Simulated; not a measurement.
# BaCoSO: parallel and opposed starts

Does BaCoSO prefer parallel or opposed moments?

Calculated with an electronic-structure code; PBE with U = 3.5 eV on Co d; plane-wave spin-polarised DFT, collinear, default PAW files, self-consistent single point.

Experimental background.

“Magnetic and Electronic Properties of Single-Crystalline BaCoSO” (2019, arxiv:1911.03076) quotes from earlier work for BaCoSO, orthorhombic, BaZnSO type (powder from earlier work): moment (Co ordered moment, earlier neutron powder diffraction) 2.75 ± 0.02 μB [Literature value quoted for comparison; measurement temperature not stated; this work's …].

This is a report of a sequence of runs, with most program output left out.

In doubt: warnings of the run leave room for a lower electronic state (step 2), so energies may not be the lowest and differences between runs may mislead.

### 1. Starting point

It takes space group Cmcm (No. 63, orthorhombic). The conventional cell has a = 4.035 Å, b = 12.914 Å, c = 6.180 Å, α = 90.00°, β = 90.00°, γ = 90.00°. Nearest to Ba lie 4 O at 2.93 Å and 5 S at 3.24 to 3.93 Å and 7 Co at 3.36 to 3.77 Å. Co has 2 O at 1.97 Å and 2 S at 2.37 Å nearest. Nearest to S lie 2 Co at 2.37 Å and 5 Ba at 3.24 to 3.93 Å. Nearest to O lie 2 Co at 1.97 Å and 4 Ba at 2.93 Å. Farther neighbours and most contacts between anions are not listed.

Structure file:

```cif
data_structure
_symmetry_space_group_name_H-M 'Cmcm'
_symmetry_Int_Tables_number 63
_cell_length_a 4.0354
_cell_length_b 12.9138
_cell_length_c 6.1795
_cell_angle_alpha 90.000
_cell_angle_beta 90.000
_cell_angle_gamma 90.000
_cell_volume 322.03
loop_
_atom_site_label
_atom_site_type_symbol
_atom_site_symmetry_multiplicity
_atom_site_Wyckoff_symbol
_atom_site_fract_x
_atom_site_fract_y
_atom_site_fract_z
_atom_site_occupancy
Ba1 Ba 4 c 0.50000 0.88638 0.25000 1
Co1 Co 4 c 0.50000 0.59436 0.25000 1
S1 S 4 c 0.00000 0.69043 0.25000 1
O1 O 4 a 0.00000 0.00000 0.50000 1
```

### 2. Order 1, typed as ferro ++

The density is converged from the given moments; the state reached depends on that start.

All moments start parallel, the simplest order.

The input, input.yaml:

```yaml
crystal:
  lattice:
    - [2.01771, -6.456897, 0.0]
    - [2.01771, 6.456897, 0.0]
    - [0.0, 0.0, 6.179544]
  atoms:
    - { symbol: Ba, position: [0.613622, 0.386378, 0.25] }
    - { symbol: Ba, position: [0.386378, 0.613622, 0.75] }
    - { symbol: Co, position: [0.905639, 0.094361, 0.25], spin: 3.0 }
    - { symbol: Co, position: [0.094361, 0.905639, 0.75], spin: 3.0 }
    - { symbol: S, position: [0.309567, 0.690433, 0.25] }
    - { symbol: S, position: [0.690433, 0.309567, 0.75] }
    - { symbol: O, position: [0.0, 0.0, 0.5] }
    - { symbol: O, position: [0.0, 0.0, 0.0] }
magnetization:
  spin_polarized: true
kpoints:
  mp_grid: { grid: [6, 6, 4] }
hamiltonian:
  xc: pbe
  hubbard: { sites: [{ species: Co, l: d, u_eff: 3.5 }] }
scf:
  occupations: { method: fermi_dirac, width: 0.05 }
checkpoint:
  write: ground.run
  compress: false
  write_wavefunctions: false
  write_every: 100000
output:
  write_density: true
  write_potential: true
  elf: true
  volumetric_format: npy
```

On the command line:

```bash
$ dft run input.yaml --threads 4 --pin off --max-ram 8192MiB --backend cpu --events-out ev --progress --plain --runs-dir out
```

Wall time 57 s (4 threads of Arm Neoverse V2, shared host); peak memory 1.9 GiB.

Site moment by atom:

| atom | site moment (μB) |
| --- | --- |
| Ba1 | 0.01 |
| Ba2 | 0.01 |
| Co3 | 2.38 |
| Co4 | 2.38 |
| S5 | 0.07 |
| S6 | 0.07 |
| O7 | 0.15 |
| O8 | 0.15 |

The run ends ferromagnetic, with moments up to 2.38 μB.

Spin density in the bc plane of the conventional cell at fractional x = 0.000, with atoms of Ba and Co and S and O within 0.2 Å of it.

Ten even steps from '0' (0.0 e/Å³) to '9' (8.1 e/Å³), each cell a mean:
```
000000000000000000000000000000000000
000000000000000000000000000000000000
000000000000000000000000000000001100
000000000000000000000000000000016500
000000000000000000000000000000017500
000000000000000000000000000000001100
000000000000000000000000000000000000
000000000000000000000000000000000000
000000000000000000000000000000000000
000000000000000000000000000000000000
000000000000000000000000000000000000
001320000000000000000000000000000000
002940000000000000000000000000000000
001420000000000000000000000000000000
000000000000000000000000000000000000
000000000000000000000000000000000000
000000000000000000000000000000000000
```
Columns run along b (12.9 Å), rows up along c (6.2 Å), edges of the conventional cell, whose origin can differ from the input's. Atoms in or near the plane, at fractional coordinates: Ba at (0.39, 0.25), Ba at (0.61, 0.75), Co at (0.09, 0.25), Co at (0.91, 0.75), S at (0.69, 0.25), S at (0.31, 0.75), O at (0.00, 0.50), O at (0.00, 0.00).

Valence density in the bc plane of the conventional cell at fractional x = 0.000, with atoms of Ba and Co and S and O within 0.2 Å of it. It is the smooth field of the valence electrons, not physical close to the nuclei.

Ten steps, logarithmic in the rise over the least value, from '0' (0 e/Å³) to '9' (44 e/Å³), each cell a mean:
```
541000000000000000000010000000000135
321000000111110000001222100000001123
100000001222210000012222210000135521
000000001221221000022212210000269851
000000001221221000022212210000269851
100000001222210000012222210000135521
321000000112110000001222100000011123
541000000000000000000010000000000135
642000000000000000000000000000000135
431100000000111100000000111000000024
222321000001222210000011222100000011
125763000002222221000012222100000000
037984100002211221000012112210000000
125863100002222221000012222100000000
222321000001222210000011222100000011
431100000000111100000001111000000024
642000000000000000000000000000000135
```
Columns run along b (12.9 Å), rows up along c (6.2 Å), edges of the conventional cell, whose origin can differ from the input's. Atoms in or near the plane, at fractional coordinates: Ba at (0.39, 0.25), Ba at (0.61, 0.75), Co at (0.09, 0.25), Co at (0.91, 0.75), S at (0.69, 0.25), S at (0.31, 0.75), O at (0.00, 0.50), O at (0.00, 0.00).

ELF in the bc plane of the conventional cell at fractional x = 0.000, with atoms of Ba and Co and S and O within 0.2 Å of it. It is the smooth field of the valence electrons, not physical close to the nuclei.

Ten even steps from '0' (0.01) to '9' (0.95), each cell a mean:
```
687410013676531000002443100000001477
876200037899874100047888620000001147
442000158987886300278768851001124312
110000269841587410387204871012369841
100000269841487410387204871012369841
442000158987886300278757851001124422
875200037899874100047888620000001137
687410014676531000013443100000001477
477310000122112100000012344210002686
774100000002577631000146888641002588
631211100026888873001478889862000356
224763210048743686102587558984000012
137984210048610486102686117984000000
225763210048733686102587448984000012
631211110026888873001478889862000356
774100000002577641000146888741002578
477310000111112100000012344310002686
```
Columns run along b (12.9 Å), rows up along c (6.2 Å), edges of the conventional cell, whose origin can differ from the input's. Atoms in or near the plane, at fractional coordinates: Ba at (0.39, 0.25), Ba at (0.61, 0.75), Co at (0.09, 0.25), Co at (0.91, 0.75), S at (0.69, 0.25), S at (0.31, 0.75), O at (0.00, 0.50), O at (0.00, 0.00).

### 3. Start 2: antiferro +−

Now an order with opposed moments, at the same cutoff and smearing.

To compare like with like, the orbital state of the lowest run so far is carried over.

The input, input.yaml:

```yaml
crystal:
  lattice:
    - [2.01771, -6.456897, 0.0]
    - [2.01771, 6.456897, 0.0]
    - [0.0, 0.0, 6.179544]
  atoms:
    - { symbol: Ba, position: [0.613622, 0.386378, 0.25] }
    - { symbol: Ba, position: [0.386378, 0.613622, 0.75] }
    - { symbol: Co, position: [0.905639, 0.094361, 0.25], spin: 3.0 }
    - { symbol: Co, position: [0.094361, 0.905639, 0.75], spin: -3.0 }
    - { symbol: S, position: [0.309567, 0.690433, 0.25] }
    - { symbol: S, position: [0.690433, 0.309567, 0.75] }
    - { symbol: O, position: [0.0, 0.0, 0.5] }
    - { symbol: O, position: [0.0, 0.0, 0.0] }
magnetization:
  spin_polarized: true
kpoints:
  mp_grid: { grid: [6, 6, 4] }
hamiltonian:
  xc: pbe
  hubbard:
    occupation_matrices:
      a2_more:
        matrix:
          - [0.9943, 0.0, 0.0, 0.0032, 0.0]
          - [0.0, 0.9962, 0.0, 0.0, 0.0]
          - [0.0, 0.0, 0.9895, 0.0, 0.0]
          - [0.0032, 0.0, 0.0, 0.9906, 0.0]
          - [0.0, 0.0, 0.0, 0.0, 0.993]
      a2_less:
        matrix:
          - [0.2928, 0.0, 0.0, 0.3232, 0.0]
          - [0.0, 0.9872, 0.0, 0.0, 0.0]
          - [0.0, 0.0, 0.1347, 0.0, 0.0]
          - [0.3232, 0.0, 0.0, 0.8301, 0.0]
          - [0.0, 0.0, 0.0, 0.0, 0.137]
      a3_more:
        matrix:
          - [0.9943, 0.0, 0.0, 0.0032, 0.0]
          - [0.0, 0.9962, 0.0, 0.0, 0.0]
          - [0.0, 0.0, 0.9895, 0.0, 0.0]
          - [0.0032, 0.0, 0.0, 0.9906, 0.0]
          - [0.0, 0.0, 0.0, 0.0, 0.993]
      a3_less:
        matrix:
          - [0.2928, 0.0, 0.0, 0.3232, 0.0]
          - [0.0, 0.9872, 0.0, 0.0, 0.0]
          - [0.0, 0.0, 0.1347, 0.0, 0.0]
          - [0.3232, 0.0, 0.0, 0.8301, 0.0]
          - [0.0, 0.0, 0.0, 0.0, 0.137]
    sites:
      - { site: 2, l: d, u_eff: 3.5, starting_ns: [{ spin: up, occupation_matrix: a2_more }, { spin: down, occupation_matrix: a2_less }] }
      - { site: 3, l: d, u_eff: 3.5, starting_ns: [{ spin: up, occupation_matrix: a3_less }, { spin: down, occupation_matrix: a3_more }] }
scf:
  occupations: { method: fermi_dirac, width: 0.05 }
  lower_state_search: "off"
checkpoint:
  write: ground.run
  compress: false
  write_wavefunctions: false
  write_every: 100000
```

The job ended after 26 s (4 threads; peak memory 0.9 GiB).

Site moment by atom:

| atom | site moment (μB) |
| --- | --- |
| Ba1 | 0.00 |
| Ba2 | 0.00 |
| Co3 | 2.33 |
| Co4 | -2.33 |
| S5 | 0.05 |
| S6 | -0.05 |
| O7 | 0.00 |
| O8 | 0.00 |

The run ends antiferromagnetic, with moments up to 2.33 μB, 18.8 meV an atom below the first run in free energy.

### 4. Start 3: antiferro q=(0,1/2,0) +−−+

Wavevectors q are in fractions of the reciprocal vectors of the first cell as typed.

To compare like with like, the orbital state of the lowest run so far is carried over.

The cell is doubled to 16 atoms to hold this order.

The input, input.yaml:

```yaml
crystal:
  lattice:
    - [2.01771, -6.456897, 0.0]
    - [4.03542, 12.913794, 0.0]
    - [0.0, 0.0, 6.179544]
  atoms:
    - { symbol: Ba, position: [0.613622, 0.193189, 0.25] }
    - { symbol: Ba, position: [0.613622, 0.693189, 0.25] }
    - { symbol: Ba, position: [0.386378, 0.306811, 0.75] }
    - { symbol: Ba, position: [0.386378, 0.806811, 0.75] }
    - { symbol: Co, position: [0.905639, 0.0471805, 0.25], spin: 3.0 }
    - { symbol: Co, position: [0.905639, 0.5471805, 0.25], spin: -3.0 }
    - { symbol: Co, position: [0.094361, 0.4528195, 0.75], spin: -3.0 }
    - { symbol: Co, position: [0.094361, 0.9528195, 0.75], spin: 3.0 }
    - { symbol: S, position: [0.309567, 0.3452165, 0.25] }
    - { symbol: S, position: [0.309567, 0.8452165, 0.25] }
    - { symbol: S, position: [0.690433, 0.1547835, 0.75] }
    - { symbol: S, position: [0.690433, 0.6547835, 0.75] }
    - { symbol: O, position: [0.0, 0.0, 0.5] }
    - { symbol: O, position: [0.0, 0.5, 0.5] }
    - { symbol: O, position: [0.0, 0.0, 0.0] }
    - { symbol: O, position: [0.0, 0.5, 0.0] }
magnetization:
  spin_polarized: true
kpoints:
  mp_grid: { grid: [6, 3, 4] }
hamiltonian:
  xc: pbe
  hubbard:
    occupation_matrices:
      a2_more:
        matrix:
          - [0.992, 0.0, 0.0, 0.0034, 0.0]
          - [0.0, 0.9947, 0.0, 0.0, 0.0]
          - [0.0, 0.0, 0.9859, 0.0, 0.0]
          - [0.0034, 0.0, 0.0, 0.9891, 0.0]
          - [0.0, 0.0, 0.0, 0.0, 0.9915]
      a2_less:
        matrix:
          - [0.2963, 0.0, 0.0, 0.3124, 0.0]
          - [0.0, 0.9899, 0.0, 0.0, 0.0]
          - [0.0, 0.0, 0.1604, 0.0, 0.0]
          - [0.3124, 0.0, 0.0, 0.8407, 0.0]
          - [0.0, 0.0, 0.0, 0.0, 0.1346]
      a3_more:
        matrix:
          - [0.992, 0.0, 0.0, 0.0034, 0.0]
          - [0.0, 0.9947, 0.0, 0.0, 0.0]
          - [0.0, 0.0, 0.9859, 0.0, 0.0]
          - [0.0034, 0.0, 0.0, 0.9891, 0.0]
          - [0.0, 0.0, 0.0, 0.0, 0.9915]
      a3_less:
        matrix:
          - [0.2963, 0.0, 0.0, 0.3124, 0.0]
          - [0.0, 0.9899, 0.0, 0.0, 0.0]
          - [0.0, 0.0, 0.1604, 0.0, 0.0]
          - [0.3124, 0.0, 0.0, 0.8407, 0.0]
          - [0.0, 0.0, 0.0, 0.0, 0.1346]
    sites:
      - { site: 4, l: d, u_eff: 3.5, starting_ns: [{ spin: up, occupation_matrix: a2_more }, { spin: down, occupation_matrix: a2_less }] }
      - { site: 5, l: d, u_eff: 3.5, starting_ns: [{ spin: up, occupation_matrix: a2_less }, { spin: down, occupation_matrix: a2_more }] }
      - { site: 6, l: d, u_eff: 3.5, starting_ns: [{ spin: up, occupation_matrix: a3_less }, { spin: down, occupation_matrix: a3_more }] }
      - { site: 7, l: d, u_eff: 3.5, starting_ns: [{ spin: up, occupation_matrix: a3_more }, { spin: down, occupation_matrix: a3_less }] }
scf:
  occupations: { method: fermi_dirac, width: 0.05 }
  lower_state_search: "off"
checkpoint:
  write: ground.run
  compress: false
  write_wavefunctions: false
  write_every: 100000
```

The job ended after 32 s (4 threads; peak memory 2.3 GiB).

Site moment by atom:

| atom | site moment (μB) |
| --- | --- |
| Ba1 | 0.00 |
| Ba2 | 0.00 |
| Ba3 | 0.00 |
| Ba4 | 0.00 |
| Co5 | 2.36 |
| Co6 | -2.36 |
| Co7 | -2.36 |
| Co8 | 2.36 |
| S9 | 0.00 |
| S10 | 0.00 |
| S11 | 0.00 |
| S12 | 0.00 |
| O13 | 0.15 |
| O14 | -0.15 |
| O15 | 0.15 |
| O16 | -0.15 |

The run ends antiferromagnetic, with moments up to 2.36 μB, 6.01 meV an atom below the first run in free energy.

### 5. Start 4: antiferro q=(0,1/2,0) +−+−

To compare like with like, the orbital state of the lowest run so far is carried over.

This order needs a doubled cell of 16 atoms.

Changes to input.yaml since step 4:

```diff
@@ -12,4 +12,4 @@
     - { symbol: Co, position: [0.905639, 0.5471805, 0.25], spin: -3.0 }
-    - { symbol: Co, position: [0.094361, 0.4528195, 0.75], spin: -3.0 }
-    - { symbol: Co, position: [0.094361, 0.9528195, 0.75], spin: 3.0 }
+    - { symbol: Co, position: [0.094361, 0.4528195, 0.75], spin: 3.0 }
+    - { symbol: Co, position: [0.094361, 0.9528195, 0.75], spin: -3.0 }
     - { symbol: S, position: [0.309567, 0.3452165, 0.25] }
@@ -61,4 +61,4 @@
       - { site: 5, l: d, u_eff: 3.5, starting_ns: [{ spin: up, occupation_matrix: a2_less }, { spin: down, occupation_matrix: a2_more }] }
-      - { site: 6, l: d, u_eff: 3.5, starting_ns: [{ spin: up, occupation_matrix: a3_less }, { spin: down, occupation_matrix: a3_more }] }
-      - { site: 7, l: d, u_eff: 3.5, starting_ns: [{ spin: up, occupation_matrix: a3_more }, { spin: down, occupation_matrix: a3_less }] }
+      - { site: 6, l: d, u_eff: 3.5, starting_ns: [{ spin: up, occupation_matrix: a3_more }, { spin: down, occupation_matrix: a3_less }] }
+      - { site: 7, l: d, u_eff: 3.5, starting_ns: [{ spin: up, occupation_matrix: a3_less }, { spin: down, occupation_matrix: a3_more }] }
 scf:
```

Elapsed: 33 s, on 4 threads; peak memory 2.3 GiB; 2.2 min of CPU time.

The run ends antiferromagnetic, with moments up to 2.31 μB, 22.7 meV an atom below the first run in free energy.

### 6. Order 5, typed as antiferro q=(0,0,1/2) +−+−

To compare like with like, the orbital state of the lowest run so far is carried over.

The cell is doubled to 16 atoms to hold this order.

This run holds the same structure in another cell (b 13.530 → 6.765 Å, c 6.180 → 12.359 Å).

The input, input.yaml:

```yaml
crystal:
  lattice:
    - [2.01771, -6.456897, 0.0]
    - [2.01771, 6.456897, 0.0]
    - [0.0, 0.0, 12.359088]
  atoms:
    - { symbol: Ba, position: [0.613622, 0.386378, 0.125] }
    - { symbol: Ba, position: [0.613622, 0.386378, 0.625] }
    - { symbol: Ba, position: [0.386378, 0.613622, 0.375] }
    - { symbol: Ba, position: [0.386378, 0.613622, 0.875] }
    - { symbol: Co, position: [0.905639, 0.094361, 0.125], spin: 3.0 }
    - { symbol: Co, position: [0.905639, 0.094361, 0.625], spin: -3.0 }
    - { symbol: Co, position: [0.094361, 0.905639, 0.375], spin: 3.0 }
    - { symbol: Co, position: [0.094361, 0.905639, 0.875], spin: -3.0 }
    - { symbol: S, position: [0.309567, 0.690433, 0.125] }
    - { symbol: S, position: [0.309567, 0.690433, 0.625] }
    - { symbol: S, position: [0.690433, 0.309567, 0.375] }
    - { symbol: S, position: [0.690433, 0.309567, 0.875] }
    - { symbol: O, position: [0.0, 0.0, 0.25] }
    - { symbol: O, position: [0.0, 0.0, 0.75] }
    - { symbol: O, position: [0.0, 0.0, 0.0] }
    - { symbol: O, position: [0.0, 0.0, 0.5] }
magnetization:
  spin_polarized: true
kpoints:
  mp_grid: { grid: [6, 6, 2] }
hamiltonian:
  xc: pbe
  hubbard:
    occupation_matrices:
      a2_more:
        matrix:
          - [0.992, 0.0, 0.0, 0.0032, 0.0]
          - [0.0, 0.9943, 0.0, 0.0, 0.0]
          - [0.0, 0.0, 0.9854, 0.0, 0.0]
          - [0.0032, 0.0, 0.0, 0.9878, 0.0]
          - [0.0, 0.0, 0.0, 0.0, 0.9901]
      a2_less:
        matrix:
          - [0.2973, 0.0, 0.0, 0.3167, -0.0006]
          - [0.0, 0.9907, -0.0002, 0.0, 0.0]
          - [0.0, -0.0002, 0.1601, 0.0, 0.0]
          - [0.3167, 0.0, 0.0, 0.8391, -0.0003]
          - [-0.0006, 0.0, 0.0, -0.0003, 0.1454]
      a3_more:
        matrix:
          - [0.992, 0.0, 0.0, 0.0032, 0.0]
          - [0.0, 0.9943, 0.0, 0.0, 0.0]
          - [0.0, 0.0, 0.9854, 0.0, 0.0]
          - [0.0032, 0.0, 0.0, 0.9878, 0.0]
          - [0.0, 0.0, 0.0, 0.0, 0.9901]
      a3_less:
        matrix:
          - [0.2973, 0.0, 0.0, 0.3167, -0.0006]
          - [0.0, 0.9907, -0.0002, 0.0, 0.0]
          - [0.0, -0.0002, 0.1601, 0.0, 0.0]
          - [0.3167, 0.0, 0.0, 0.8391, -0.0003]
          - [-0.0006, 0.0, 0.0, -0.0003, 0.1454]
    sites:
      - { site: 4, l: d, u_eff: 3.5, starting_ns: [{ spin: up, occupation_matrix: a2_more }, { spin: down, occupation_matrix: a2_less }] }
      - { site: 5, l: d, u_eff: 3.5, starting_ns: [{ spin: up, occupation_matrix: a2_less }, { spin: down, occupation_matrix: a2_more }] }
      - { site: 6, l: d, u_eff: 3.5, starting_ns: [{ spin: up, occupation_matrix: a3_more }, { spin: down, occupation_matrix: a3_less }] }
      - { site: 7, l: d, u_eff: 3.5, starting_ns: [{ spin: up, occupation_matrix: a3_less }, { spin: down, occupation_matrix: a3_more }] }
scf:
  occupations: { method: fermi_dirac, width: 0.05 }
  lower_state_search: "off"
checkpoint:
  write: ground.run
  compress: false
  write_wavefunctions: false
  write_every: 100000
```

Run time: 46 s. Hardware: 4 threads; peak memory 2.5 GiB.

The run ends antiferromagnetic, with moments up to 2.35 μB, 9.90 meV an atom below the first run in free energy.

### 7. Start 6: antiferro q=(0,1/2,1/2) +−+−

The shells start from the occupation matrices of the lowest run so far, in the hope that the orders share one orbital state.

This order needs a doubled cell of 16 atoms.

This run holds the same structure in another cell (b 6.765 → 13.530 Å, c 12.359 → 9.162 Å, α 90.0 → 42.4°, β 90.0 → 127.4°).

input.yaml, the sections that differ from step 6:

```yaml
crystal:
  lattice:
    - [2.01771, -6.456897, 0.0]
    - [4.03542, 12.913794, 0.0]
    - [2.01771, 6.456897, 6.179544]
  atoms:
    - { symbol: Ba, position: [0.613622, 0.068189, 0.25] }
    - { symbol: Ba, position: [0.613622, 0.568189, 0.25] }
    - { symbol: Ba, position: [0.386378, 0.931811, 0.75] }
    - { symbol: Ba, position: [0.386378, 0.431811, 0.75] }
    - { symbol: Co, position: [0.905639, 0.9221805, 0.25], spin: 3.0 }
    - { symbol: Co, position: [0.905639, 0.4221805, 0.25], spin: -3.0 }
    - { symbol: Co, position: [0.094361, 0.0778195, 0.75], spin: 3.0 }
    - { symbol: Co, position: [0.094361, 0.5778195, 0.75], spin: -3.0 }
    - { symbol: S, position: [0.309567, 0.2202165, 0.25] }
    - { symbol: S, position: [0.309567, 0.7202165, 0.25] }
    - { symbol: S, position: [0.690433, 0.7797835, 0.75] }
    - { symbol: S, position: [0.690433, 0.2797835, 0.75] }
    - { symbol: O, position: [0.0, 0.75, 0.5] }
    - { symbol: O, position: [0.0, 0.25, 0.5] }
    - { symbol: O, position: [0.0, 0.0, 0.0] }
    - { symbol: O, position: [0.0, 0.5, 0.0] }
kpoints:
  mp_grid: { grid: [6, 4, 4] }
# magnetization, hamiltonian, scf, checkpoint: as in step 6
```

Wall time 71 s (4 threads); peak memory 2.9 GiB.

The run ends antiferromagnetic, with moments up to 2.33 μB, 14.7 meV an atom below the first run in free energy.

(Part 1 of 2 ends here.)

[Logs and program files are shortened in this print: banners, set-up blocks, solver, clock and traceback lines can be left out without a mark of their own.]

[Logs are printed without paths, hosts, clocks, repeated set-up lines and the standing remarks that a program may print on its own settings, such as how far it seeks lower states.]

[Hosts, paths, dates, database ids (printed as entryN), source tags and the programs' standing remarks are cut or masked in the printed files.]

[Where a cell is said to come from a database of computed structures, the database is the Materials Project.]
